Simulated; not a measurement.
# Ge_Si in SiC (P6_3mc), charge +1

One charge state (+1) of a substitutional impurity in SiC (P6_3mc), run in a cell of 108 host atoms with 1 Si taken out and 1 Ge put in.

Program: an electronic-structure code. Level of theory: plane-wave PAW DFT, r2SCAN; relaxation and single points of a defect supercell at fixed charge in a uniform background. Results are calculated unless marked as measured.

## Step 1: Starting point

The cell holds 108 atoms: 53 Si, 54 C and 1 Ge. Cell: a = 9.236 Å, b = 9.236 Å, c = 15.108 Å, α = 90.0°, β = 90.0°, γ = 120.0°. It derives from SiC (space group P6_3mc). Nearest the centre at fractional (0.667, 0.667, 0.500): Ge101 at 0.00 Å, C71 at 1.89 Å, C107 at 1.89 Å, C59 at 1.89 Å, C104 at 1.89 Å, Si77 at 3.08 Å, Si53 at 3.08 Å, Si5 at 3.08 Å. The cell carries charge +1.

Known beforehand: the electronic dielectric constant, (7.09, 7.09, 7.35), and the static one, (10.43, 10.43, 10.95), computed on the host (DFPT, PBEsol, on the r2SCAN cell), and a cell off the functional's own equilibrium shifts the ionic part.

The cell's shortest repeat is 9.2 Å.

Spin is on, and the cell's moment is fixed at 1 μB.

## Step 2: Relaxing the atoms, r2SCAN

Each atom starts 0.05 Å or so off its site in a random direction: a symmetric start keeps its symmetry, and would miss off-centre moves and Jahn–Teller distortions. Forces are taken at one point at (¼, ¼, ¼). The cell holds 1 electron fewer than the neutral one, with a uniform background that keeps it neutral on the whole. The electron count is odd, so at least one spin is unpaired; this run locks the moment at 1 μB.

qp1_M1.relax/input.yaml reads:

```yaml
crystal:
  lattice:
    - [9.23599493, 0.0, 0.0]
    - [-4.61799746, 7.99860624, 0.0]
    - [0.0, 0.0, 15.1078644]
  atoms:
    - { symbol: Si, position: [0.11111111, 0.22222222, 0.8329854] }
    - { symbol: Si, position: [0.22222222, 0.11111111, 0.3329854] }
[... 2 atom lines left out ...]
    - { symbol: Si, position: [0.0, 0.0, 0.49972248] }
[... 2 atom lines left out ...]
    - { symbol: C, position: [0.0, 0.0, 0.37436694] }
[... 2 atom lines left out ...]
    - { symbol: C, position: [0.22222222, 0.11111111, 0.54152848] }
[... 2 atom lines left out ...]
    - { symbol: Si, position: [0.22222222, 0.44444444, 0.3329854] }
    - { symbol: Si, position: [0.22222222, 0.44444444, 0.66650102] }
[... 7 atom lines left out ...]
    - { symbol: C, position: [0.22222222, 0.44444444, 0.54152848] }
[... 5 atom lines left out ...]
    - { symbol: Si, position: [0.0, 0.66666667, 0.49972248] }
[... 2 atom lines left out ...]
    - { symbol: C, position: [0.0, 0.66666667, 0.37436694] }
    - { symbol: C, position: [0.11111111, 0.88888889, 0.70799668] }
[... 1 atom line left out ...]
    - { symbol: C, position: [0.22222222, 0.77777778, 0.54152848] }
[... 5 atom lines left out ...]
    - { symbol: Si, position: [0.33333333, 0.0, 0.49972248] }
[... 3 atom lines left out ...]
    - { symbol: C, position: [0.44444444, 0.22222222, 0.70799668] }
[... 1 atom line left out ...]
    - { symbol: C, position: [0.55555556, 0.11111111, 0.54152848] }
[... 2 atom lines left out ...]
    - { symbol: Si, position: [0.55555556, 0.44444444, 0.3329854] }
    - { symbol: Si, position: [0.55555556, 0.44444444, 0.66650102] }
[... 1 atom line left out ...]
    - { symbol: Si, position: [0.33333333, 0.33333333, 0.49972248] }
[... 2 atom lines left out ...]
    - { symbol: C, position: [0.33333333, 0.33333333, 0.37436694] }
    - { symbol: C, position: [0.44444444, 0.55555556, 0.70799668] }
    - { symbol: C, position: [0.55555556, 0.44444444, 0.20799668] }
    - { symbol: C, position: [0.55555556, 0.44444444, 0.54152848] }
[... 2 atom lines left out ...]
    - { symbol: Si, position: [0.55555556, 0.77777778, 0.3329854] }
    - { symbol: Si, position: [0.55555556, 0.77777778, 0.66650102] }
[... 1 atom line left out ...]
    - { symbol: Si, position: [0.33333333, 0.66666667, 0.49972248] }
[... 2 atom lines left out ...]
    - { symbol: C, position: [0.33333333, 0.66666667, 0.37436694] }
    - { symbol: C, position: [0.44444444, 0.88888889, 0.70799668] }
    - { symbol: C, position: [0.55555556, 0.77777778, 0.20799668] }
    - { symbol: C, position: [0.55555556, 0.77777778, 0.54152848] }
[... 2 atom lines left out ...]
    - { symbol: Si, position: [0.88888889, 0.11111111, 0.3329854] }
    - { symbol: Si, position: [0.88888889, 0.11111111, 0.66650102] }
[... 1 atom line left out ...]
    - { symbol: Si, position: [0.66666667, 0.0, 0.49972248] }
[... 2 atom lines left out ...]
    - { symbol: C, position: [0.66666667, 0.0, 0.37436694] }
[... 2 atom lines left out ...]
    - { symbol: C, position: [0.88888889, 0.11111111, 0.54152848] }
[... 2 atom lines left out ...]
    - { symbol: Si, position: [0.88888889, 0.44444444, 0.3329854] }
    - { symbol: Si, position: [0.88888889, 0.44444444, 0.66650102] }
[... 1 atom line left out ...]
    - { symbol: Si, position: [0.66666667, 0.33333333, 0.49972248] }
[... 2 atom lines left out ...]
    - { symbol: C, position: [0.66666667, 0.33333333, 0.37436694] }
    - { symbol: C, position: [0.77777778, 0.55555556, 0.70799668] }
[... 1 atom line left out ...]
    - { symbol: C, position: [0.88888889, 0.44444444, 0.54152848] }
[... 2 atom lines left out ...]
    - { symbol: Si, position: [0.88888889, 0.77777778, 0.3329854] }
    - { symbol: Si, position: [0.88888889, 0.77777778, 0.66650102] }
[... 1 atom line left out ...]
    - { symbol: Ge, position: [0.66666667, 0.66666667, 0.49972248] }
[... 2 atom lines left out ...]
    - { symbol: C, position: [0.66666667, 0.66666667, 0.37436694] }
    - { symbol: C, position: [0.77777778, 0.88888889, 0.70799668] }
    - { symbol: C, position: [0.88888889, 0.77777778, 0.20799668] }
    - { symbol: C, position: [0.88888889, 0.77777778, 0.54152848] }
    - { symbol: C, position: [0.77777778, 0.88888889, 0.04152848] }
  host:
    repeats: [3, 3, 1]
    atoms:
      - { symbol: Si, position: [0.33333333, 0.66666667, 0.8329854] }
      - { symbol: Si, position: [0.66666667, 0.33333333, 0.3329854] }
      # ... 10 more atoms of the perfect host
total_charge: 1
basis:
  ecutwfc: 500
  xc_grid: 2
hamiltonian:
  xc: r2scan
  pseudopotentials: { kind: paw, paw: { folder: soft_1 } }
kpoints:
  mp_grid: { grid: [1, 1, 1], shift: [0.25, 0.25, 0.25] }
magnetization:
  spin_polarized: true
  initial_magnetization: 1
  spin_locking: { lock_magnetization: hard }
scf:
  occupations: { method: fixed }
  max_iter: 60
output:
  forces: true
  charged_corrections:
    epsilon: [7.09, 7.09, 7.35]
    static_epsilon: [10.43, 10.43, 10.95]
    defect_position: [0.666667, 0.666667, 0.499722]
relax:
  f_tol: 0.02
  max_steps: 80
  random_displacement: { amplitude: 0.05, seed: 9776 }
checkpoint:
  write: "../qp1_M1.relax.run"
  compress: false
  write_wavefunctions: true
  write_every: 100000
```

Run with:

```bash
$ dft run input.yaml --threads 4 --pin off --max-ram 15073MiB --backend cpu --events-out ev --progress --plain --runs-dir out
```

Numbers of over 12 decimals in the logs are rounded to 6 here.

Log:

```text
[... repeated set-up lines and file paths are left out, and long positions are rounded to six places ...]
Warning: This run holds its total moment fixed (magnetization.spin_locking.lock_magnetization: hard) and mixes its density by anderson or broyden (scf.mixing.algorithm, typed or taken by auto). [...]
Engine: dft, aarch64-unknown-linux-gnu
Pseudopotentials: kind: paw
Pseudopotential: Si, paw, valence charge 4, recommended cutoff 500 eV (meta_gga), soft_1/Si.paw
Pseudopotential: C, paw, valence charge 4, recommended cutoff 500 eV (meta_gga), soft_1/C.paw
Pseudopotential: Ge, paw, valence charge 14, recommended cutoff 500 eV (meta_gga), soft_1/Ge.paw
Functional definition: r2SCAN
  parameter k0 = 0.174
  parameter k1 = 0.065
  parameter a1 = 4.9479
  exchange = r2scan_x(k0 = k0, k1 = k1, a1 = a1)
  correlation = r2scan_c
Crystal: 108 atoms, lattice volume = 1116.095 Å³
Basis set: ecut = 500 eV, 28399 PW (Γ), exchange–correlation on 144×144×240 points (8 copies of the dense FFT grid, shifted against one another)
Bands: 329, of which v1, the nominal top of the filled ones, is band 221 counted from 1 (220 counted from 0)
Symmetry: 1 space group operations
k-points: 1
Non-local potential: Si, projectors of the file, l = 0: 2, l = 1: 2, l = 2: 1
Non-local potential: C, projectors of the file, l = 0: 2, l = 1: 2, l = 2: 1
Non-local potential: Ge, projectors of the file, l = 0: 2, l = 1: 2, l = 2: 3, l = 3: 1
PAW form: soft (Blöchl's): semilocal exchange-correlation on the pseudo side does not see the compensation charge
PAW frozen core: Si, regenerated for the run's functional (the file was generated under x = pbe(κ = 0.804, μ = 0.219515), c = pbe(β = 0.066725))
PAW frozen core: C, regenerated for the run's functional (the file was generated under x = pbe(κ = 0.804, μ = 0.219515), c = pbe(β = 0.066725))
PAW frozen core: Ge, regenerated for the run's functional (the file was generated under x = pbe(κ = 0.804, μ = 0.219515), c = pbe(β = 0.066725))
PAW one-centre angular grid: Si, 302 points (default); XC on 160 Gauss nodes
PAW one-centre angular grid: C, 302 points (default); XC on 219 of its mesh's 2255 points in the sphere
PAW one-centre angular grid: Ge, 590 points (default); XC on 160 Gauss nodes
Initial density: superposition of atomic densities (chi_scale 0.1, normalization cell)
Starting moments: Σ|m| = 1 μB on 108 of 108 sites
Initial wavefunctions: pseudopotential atomic-orbital guess
Functional: x = r2scan, c = r2scan; τ floored in thin density (d = 2e-4 eV/Å³)
SCF iter   1: F=—  HF=-51877.866301 eV  |F-HF|=—  |Δ(HF+E_count)|=         —  Δρ=7.26e-2 (↑7.26e-2 ↓7.18e-2)  dr2=2.88e2  dr2_τ=7.44e0  dr2_m=8.54e-3  M=1.000 μB ∫|m|=1.003 μB  β_m=1.20  ethr=3.10e-3  ⟨swp⟩=5.0  Hψ=2238  notcnv=0  defer=210
preconditioner: auto → Resta (q_TF=auto, 2.337 Å⁻¹)  ε∞=3.7  [insulator: Δε(μ)=0.087 eV  Ē_g=14.095 eV  n_scr=244 (ndim 8)  ℏωp=23.3 eV  f_vac=0.000  ε∞_Penn≈3.7]
spin=Collinear: Resta preconditioning applied to the charge; magnetization (m = ρ↑ − ρ↓) channel mixes plain (no charge-response kernel on spin).
SCF iter   2: F=—  HF=-51820.520943 eV  |F-HF|=—  |Δ(HF+E_count)|=    5.73e1  Δρ=4.19e-2 (↑4.19e-2 ↓4.18e-2)  dr2=9.34e1  dr2_τ=3.93e-1  dr2_m=8.20e-4  M=1.000 μB ∫|m|=1.172 μB  β_m=1.20  ethr=3.10e-3  ⟨swp⟩=3.0  Hψ=1119  notcnv=0  defer=212  κ⁻¹=1.0e0(r=1)
SCF iter   3: F=—  HF=-51803.181211 eV  |F-HF|=—  |Δ(HF+E_count)|=    1.73e1  Δρ=1.58e-2 (↑1.57e-2 ↓1.58e-2)  dr2=7.73e0  dr2_τ=3.49e-2  dr2_m=1.00e-3  M=1.000 μB ∫|m|=1.250 μB  β_m=1.20  ethr=3.10e-3  ⟨swp⟩=3.0  Hψ=899  notcnv=0  defer=212  κ⁻¹=6.1e-2(r=2)
SCF iter   4: F=—  HF=-51803.930087 eV  |F-HF|=—  |Δ(HF+E_count)|=   7.49e-1  Δρ=1.04e-2 (↑1.04e-2 ↓1.04e-2)  dr2=2.74e0  dr2_τ=1.49e-2  dr2_m=1.72e-4  M=1.000 μB ∫|m|=1.207 μB  β_m=1.20  ethr=1.75e-3  ⟨swp⟩=2.5  Hψ=1005  notcnv=0  defer=212  κ⁻¹=3.6e-3(r=3)
SCF iter   5: F=—  HF=-51804.389796 eV  |F-HF|=—  |Δ(HF+E_count)|=   4.60e-1  Δρ=1.31e-3 (↑1.23e-3 ↓1.31e-3)  dr2=8.26e-2  dr2_τ=7.98e-4  dr2_m=3.45e-4  M=1.000 μB ∫|m|=1.166 μB  β_m=1.20  ethr=6.21e-4  ⟨swp⟩=3.0  Hψ=888  notcnv=0  defer=212  κ⁻¹=1.4e-4(r=4)
SCF iter   6: F=—  HF=-51804.397667 eV  |F-HF|=—  |Δ(HF+E_count)|=   7.87e-3  Δρ=6.57e-4 (↑6.42e-4 ↓6.57e-4)  dr2=1.46e-2  dr2_τ=1.23e-4  dr2_m=2.79e-4  M=1.000 μB ∫|m|=1.192 μB  β_m=1.20  ethr=1.87e-5  ⟨swp⟩=3.0  Hψ=899  notcnv=0  defer=213  κ⁻¹=4.1e-5(r=5)
SCF iter   7: F=—  HF=-51804.399295 eV  |F-HF|=—  |Δ(HF+E_count)|=   1.63e-3  Δρ=5.25e-4 (↑5.20e-4 ↓5.25e-4)  dr2=6.93e-3  dr2_τ=4.77e-5  dr2_m=3.21e-5  M=1.000 μB ∫|m|=1.187 μB  β_m=1.20  ethr=3.30e-6  ⟨swp⟩=3.0  Hψ=874  notcnv=0  defer=213  κ⁻¹=8.9e-6(r=6)
SCF iter   8: F=—  HF=-51804.400661 eV  |F-HF|=—  |Δ(HF+E_count)|=   1.37e-3  Δρ=1.95e-4 (↑1.94e-4 ↓1.95e-4)  dr2=1.25e-3  dr2_τ=7.92e-6  dr2_m=2.64e-5  M=1.000 μB ∫|m|=1.185 μB  β_m=1.20  ethr=1.57e-6  ⟨swp⟩=3.0  Hψ=1102  notcnv=0  defer=213  κ⁻¹=1.8e-6(r=7)
SCF iter   9: F=—  HF=-51804.401190 eV  |F-HF|=—  |Δ(HF+E_count)|=   5.29e-4  Δρ=5.14e-5 (↑4.94e-5 ↓5.14e-5)  dr2=1.04e-4  dr2_τ=9.76e-7  dr2_m=1.20e-6  M=1.000 μB ∫|m|=1.187 μB  β_m=1.20  ethr=2.83e-7  ⟨swp⟩=2.5  Hψ=835  notcnv=0  defer=213  κ⁻¹=7.4e-7(r=8)
SCF iter  10: F=—  HF=-51804.401210 eV  |F-HF|=—  |Δ(HF+E_count)|=   1.97e-5  Δρ=2.40e-5 (↑2.34e-5 ↓2.40e-5)  dr2=2.19e-5  dr2_τ=1.10e-7  dr2_m=1.58e-7  M=1.000 μB ∫|m|=1.185 μB  β_m=1.20  ethr=2.36e-8  ⟨swp⟩=2.0  Hψ=856  notcnv=0  defer=213  κ⁻¹=2.0e-7(r=8)
SCF iter  11: F=—  HF=-51804.401196 eV  |F-HF|=—  |Δ(HF+E_count)|=   1.42e-5  Δρ=1.25e-5 (↑1.25e-5 ↓1.19e-5)  dr2=4.52e-6  dr2_τ=2.93e-8  dr2_m=9.02e-8  M=1.000 μB ∫|m|=1.185 μB  β_m=1.20  ethr=2.27e-9  ⟨swp⟩=4.0  Hψ=1588  notcnv=0  κ⁻¹=8.6e-7(r=8)
SCF iter  12: F=-51804.401194 eV  HF=-51804.401194 eV  |F-HF|=1.50e-7  |Δ(HF+E_count)|=   1.77e-6  Δρ=6.97e-6 (↑6.67e-6 ↓6.97e-6)  dr2=1.46e-6  dr2_τ=9.21e-9  dr2_m=1.19e-8  M=1.000 μB ∫|m|=1.185 μB  ethr=1.02e-9  ⟨swp⟩=3.0  Hψ=1429  notcnv=0
SCF 1 converged in 12 iterations: F = -51804.401194 eV  dr2 = 1.46e-6
  greatest PAW one-centre occupation: 0.998 electrons in one spin orbital (limit 2), on the Ge atom at site 100 (counted from 0), in its partial waves of l = 2
relax step   1: F+E_penalty+E_count = -51804.40119358 eV  Δ(F+E_penalty+E_count) = +0.000e0 eV  max|allowed force component| = 2.210e0 eV/Å  Δτ_max = 0.0000 Å  (12 SCF iters, dr2 threshold 1.00e-5 eV, accepted)
[... the SCF cycles and remarks between the steps are left out from here to the last step ...]
relax step   2: F+E_penalty+E_count = -51807.11658635 eV  Δ(F+E_penalty+E_count) = -2.715e0 eV  max|allowed force component| = 1.138e0 eV/Å  Δτ_max = 0.0756 Å  (9 SCF iters, dr2 threshold 1.00e-4 eV, accepted)
relax step   3: F+E_penalty+E_count = -51807.94441638 eV  Δ(F+E_penalty+E_count) = -8.278e-1 eV  max|allowed force component| = 8.759e-2 eV/Å  Δτ_max = 0.0442 Å  (7 SCF iters, dr2 threshold 8.09e-5 eV, accepted)
relax step   4: F+E_penalty+E_count = -51807.94479940 eV  Δ(F+E_penalty+E_count) = -3.830e-4 eV  max|allowed force component| = 1.318e-1 eV/Å  Δτ_max = 0.0118 Å  (9 SCF iters, dr2 threshold 4.80e-7 eV, accepted)
relax step   5: F+E_penalty+E_count = -51807.94756735 eV  Δ(F+E_penalty+E_count) = -2.768e-3 eV  max|allowed force component| = 1.049e-2 eV/Å  Δτ_max = 0.0094 Å  (7 SCF iters, dr2 threshold 1.09e-6 eV, accepted)
iter 1 solved again at ethr=5.06e-11 eV; its pass at ethr=3.10e-3 eV (dr2=2.23e-7 eV) is discarded
SCF iter   1: F=—  HF=-51807.947567 eV  |F-HF|=—  |Δ(HF+E_count)|=         —  Δρ=2.65e-6 (↑2.65e-6 ↓2.61e-6)  dr2=2.23e-7  dr2_τ=1.23e-9  dr2_m=1.06e-9  M=1.000 μB ∫|m|=1.196 μB  β_m=1.20  ethr=5.06e-11  ⟨swp⟩=1.0  Hψ=1482  notcnv=0  defer=206
SCF iter   2: F=—  HF=-51807.947567 eV  |F-HF|=—  |Δ(HF+E_count)|=   4.24e-8  Δρ=1.90e-6 (↑1.88e-6 ↓1.90e-6)  dr2=1.00e-7  dr2_τ=6.22e-10  dr2_m=4.47e-11  M=1.000 μB ∫|m|=1.196 μB  β_m=1.20  ethr=2.27e-11  ⟨swp⟩=2.0  Hψ=1538  notcnv=0  κ⁻¹=1.0e0(r=1)
SCF iter   3: F=-51807.947567 eV  HF=-51807.947567 eV  |F-HF|=1.64e-8  |Δ(HF+E_count)|=   6.46e-8  Δρ=7.94e-7 (↑7.87e-7 ↓7.94e-7)  dr2=1.86e-8  dr2_τ=1.43e-10  dr2_m=9.72e-11  M=1.000 μB ∫|m|=1.196 μB  ethr=2.27e-11  ⟨swp⟩=3.0  Hψ=1546  notcnv=0
SCF 6 converged in 3 iterations: F = -51807.947567 eV  dr2 = 1.86e-8
relax step   6: F+E_penalty+E_count = -51807.94756743 eV  Δ(F+E_penalty+E_count) = -7.351e-8 eV  max|allowed force component| = 1.046e-2 eV/Å  Δτ_max = 0.0000 Å  (3 SCF iters, accepted)
NSCF: frozen V_eff on 1 k-points
the band table was solved once a step of the walk had ended and its energy, with any forces and stress, was formed, with the checks that follow a solve (3548 applications of the Hamiltonian). They found nothing against the state; [...]
iter 1 solved again at ethr=4.21e-12 eV; its pass at ethr=3.10e-3 eV (dr2=1.86e-8 eV) is discarded
SCF iter   1: F=—  HF=-51807.947567 eV  |F-HF|=—  |Δ(HF+E_count)|=         —  Δρ=7.94e-7 (↑7.86e-7 ↓7.94e-7)  dr2=1.86e-8  dr2_τ=1.43e-10  dr2_m=9.73e-11  M=1.000 μB ∫|m|=1.196 μB  β_m=1.20  ethr=4.21e-12  ⟨swp⟩=1.0  Hψ=1830  notcnv=0
SCF iter   2: F=-51807.947567 eV  HF=-51807.947567 eV  |F-HF|=1.10e-8  |Δ(HF+E_count)|=   8.10e-9  Δρ=6.03e-7 (↑6.03e-7 ↓6.03e-7)  dr2=1.02e-8  dr2_τ=6.58e-11  dr2_m=3.62e-12  M=1.000 μB ∫|m|=1.196 μB  ethr=4.21e-12  ⟨swp⟩=2.0  Hψ=1107  notcnv=0
SCF 7 converged in 2 iterations: F = -51807.947567 eV  dr2 = 1.02e-8
NSCF: frozen V_eff on 1 k-points
the band table was solved once a step of the walk had ended and its energy, with any forces and stress, was formed, with the checks that follow a solve (2118 applications of the Hamiltonian). They found nothing against the state; [...]
SCF converged after 2 iterations
Stability not checked: this state was not tested for a lower state beside it, because the mixer in use, unlike msr1, does not test its closes by its own steps (another_mixer; see scf.mixing.algorithm and scf.lower_state_search)
Magnetization: 1.0000 μB (221.0000 up, 220.0000 down)
Absolute magnetization: 1.2005 μB (∫|ρ↑−ρ↓|, with the PAW one-centre terms)
Spin contamination: 0.0006 ħ² per cell (⟨S²⟩ above its minimum at these occupations)
Per-site moments (μB) at R_I (Å): [(0.000407003, 0.776004), (0.000438415, 0.776052), (0.000505349, 0.776961), [... 105 left out ...]
Free energy (F): -51807.947567 eV
Harris-Foulkes:  -51807.947567 eV  (|F-HF|=1.10e-8)
Internal energy: -51807.947567 eV  (E = F + TS)
E sigma→0 (E₀):  -51807.947567 eV
Fermi energy:    9.162744 (↑ 9.162744, ↓ 9.059921) eV
--- Per-component energies (eV) ---
  E_band       = 1231.996405
  E_kinetic    = 7241.386145
  E_local      = -7972.878654  (includes V_loc(G=0)·N_el)
  E_nonlocal   = 2578.643015
  E_hartree    = 3131.357330
  E_xc         = -5479.758572
  E_vxc        = -6363.431279  (∫ρ·V_xc dr)
  E_paw        = -34984.880246  (= ΣΔE_a)
  E_vpaw       = -810.989124  (= ΣTr[D̂ρ^β])
  E_aug_tail   = 0.000778  (compensation charges beyond the density's cutoff)
  E_vtau       = 296.550662  (kinetic-family band-sum trace: ∫τ·v_τ [+ j·A + Jᵃ·Aᵃ] dr)
  E_ewald      = -16315.342859
  E_core_change = -6.474505  (= ΣΔE_core)
  E_smearing   = -0.000000  (= −TS)
  E_closure    = -0.000000  (closes the sum)
  E_deformation_potential = 18.142612  (in the stress; not in F)
  Σ components = -51807.947567   (vs F -51807.947567, Δ=0.00e0)
--- Forces (eV/Å), atoms counted from 1 ---
  atom   1  Si    -0.00165607    -0.00166853    -0.00111219
  atom   2  Si    -0.00383259    -0.00147539    -0.00190406
  [... 2 atoms left out ...]
  atom   5  Si     0.00010764     0.00084455     0.00414796
  [... 23 atoms left out ...]
  atom  29  Si    -0.01045571     0.00703060     0.00169420
  [... 23 atoms left out ...]
  atom  53  Si    -0.00230523     0.00150561     0.00491043
  [... 5 atoms left out ...]
  atom  59  C      0.00231918    -0.00458784     0.00310912
  [... 5 atoms left out ...]
  atom  65  Si    -0.00901050    -0.00283925     0.00253771
  [... 5 atoms left out ...]
  atom  71  C      0.00752935    -0.00432478    -0.00026683
  [... 5 atoms left out ...]
  atom  77  Si    -0.00095307     0.00704994    -0.00422562
  [... 23 atoms left out ...]
  atom 101  Ge     0.00074841     0.00414167    -0.00131468
  [... 2 atoms left out ...]
  atom 104  C     -0.00010861    -0.00004396    -0.00304979
  [... 2 atoms left out ...]
  atom 107  C      0.00327025    -0.00111102    -0.00002287
  [... 1 atom left out ...]
  max |Σ_I F_I| component: 8.76e-2 eV/Å
--- Charged-cell corrections in eV (Makov–Payne, q = +1.000 e, ε = [10.430, 10.430, 10.950]) ---
  F (periodic)     = -51807.947567  (uncorrected; the corrections below are reported, never added to it)
  E_corr1          = +0.166523  (monopole, q²α_M/2ε̄L, of the cell on which ε is isotropic)
  F Makov-Payne    = -51807.781045  (F + E_corr1; no measured alignment; for a localised charge, not one spread in a band: unchecked)
  no potential alignment in this run, which stands beside a crystal: run the host's input off dft write-host-input, and read the two finished runs by dft place-levels (neither reads a slab, a wire or a sheet, whose cell leaves a vacuum)
--- Band table (eV) ---
  k-point 0 ↑: bands = ["-14.9458", "-14.9404", "-14.9387", "-14.8675", [... 321 left out ...] "18.1427", "18.1737", "18.1995", "18.2193"]
  k-point 0 ↓: bands = ["-14.9442", "-14.9398", "-14.9354", "-14.8669", [... 321 left out ...] "18.1532", "18.1851", "18.2109", "18.2308"]
--- Relaxed structure (6 steps of the walk, 6 accepted, 0 SCFs on fresh bases) ---
  F+E_penalty+E_count = -51807.94756743 eV   max|allowed force component| = 1.046e-2 eV/Å
  atoms:
    - { symbol: Si, position: [0.112167, 0.221208, 0.833123] }
    - { symbol: Si, position: [0.221494, 0.112034, 0.332984] }
    [... 2 atoms left out ...]
    - { symbol: Si, position: [0.000418, 0.001554, 0.499822] }
    [... 23 atoms left out ...]
    - { symbol: Si, position: [0.000603, 0.667612, 0.499856] }
    [... 23 atoms left out ...]
    - { symbol: Si, position: [0.331446, 0.332542, 0.499824] }
    [... 5 atoms left out ...]
    - { symbol: C, position: [0.550553, 0.437173, 0.543002] }
    [... 5 atoms left out ...]
    - { symbol: Si, position: [0.331617, 0.667446, 0.499896] }
    [... 5 atoms left out ...]
    - { symbol: C, position: [0.551161, 0.781895, 0.543019] }
    [... 5 atoms left out ...]
    - { symbol: Si, position: [0.665512, 0.001401, 0.499912] }
    [... 23 atoms left out ...]
    - { symbol: Ge, position: [0.666042, 0.666898, 0.499870] }
    [... 2 atoms left out ...]
    - { symbol: C, position: [0.665722, 0.667753, 0.369948] }
    [... 2 atoms left out ...]
    - { symbol: C, position: [0.895912, 0.782527, 0.543011] }
    [... 1 atom left out ...]
```

The job ended after 7.5 min (4 threads of Arm Neoverse V1, shared host; peak memory 5.4 GiB; 30 min of CPU time).

[end of part 1 of 2]

[Logs are printed without paths, hosts, clocks, repeated set-up lines and the standing remarks that a program may print on its own settings, such as how far it seeks lower states.]

[Hosts, paths, dates, database ids (printed as entryN), source tags and the programs' standing remarks are cut or masked in the printed files.]

[A defect's name tells the site on which it was built; relaxed atoms can leave that site.]

[For some hosts the program warned that the k-mesh of the response run may be too coarse for force constants and the static dielectric constant; such warnings are not shown here.]
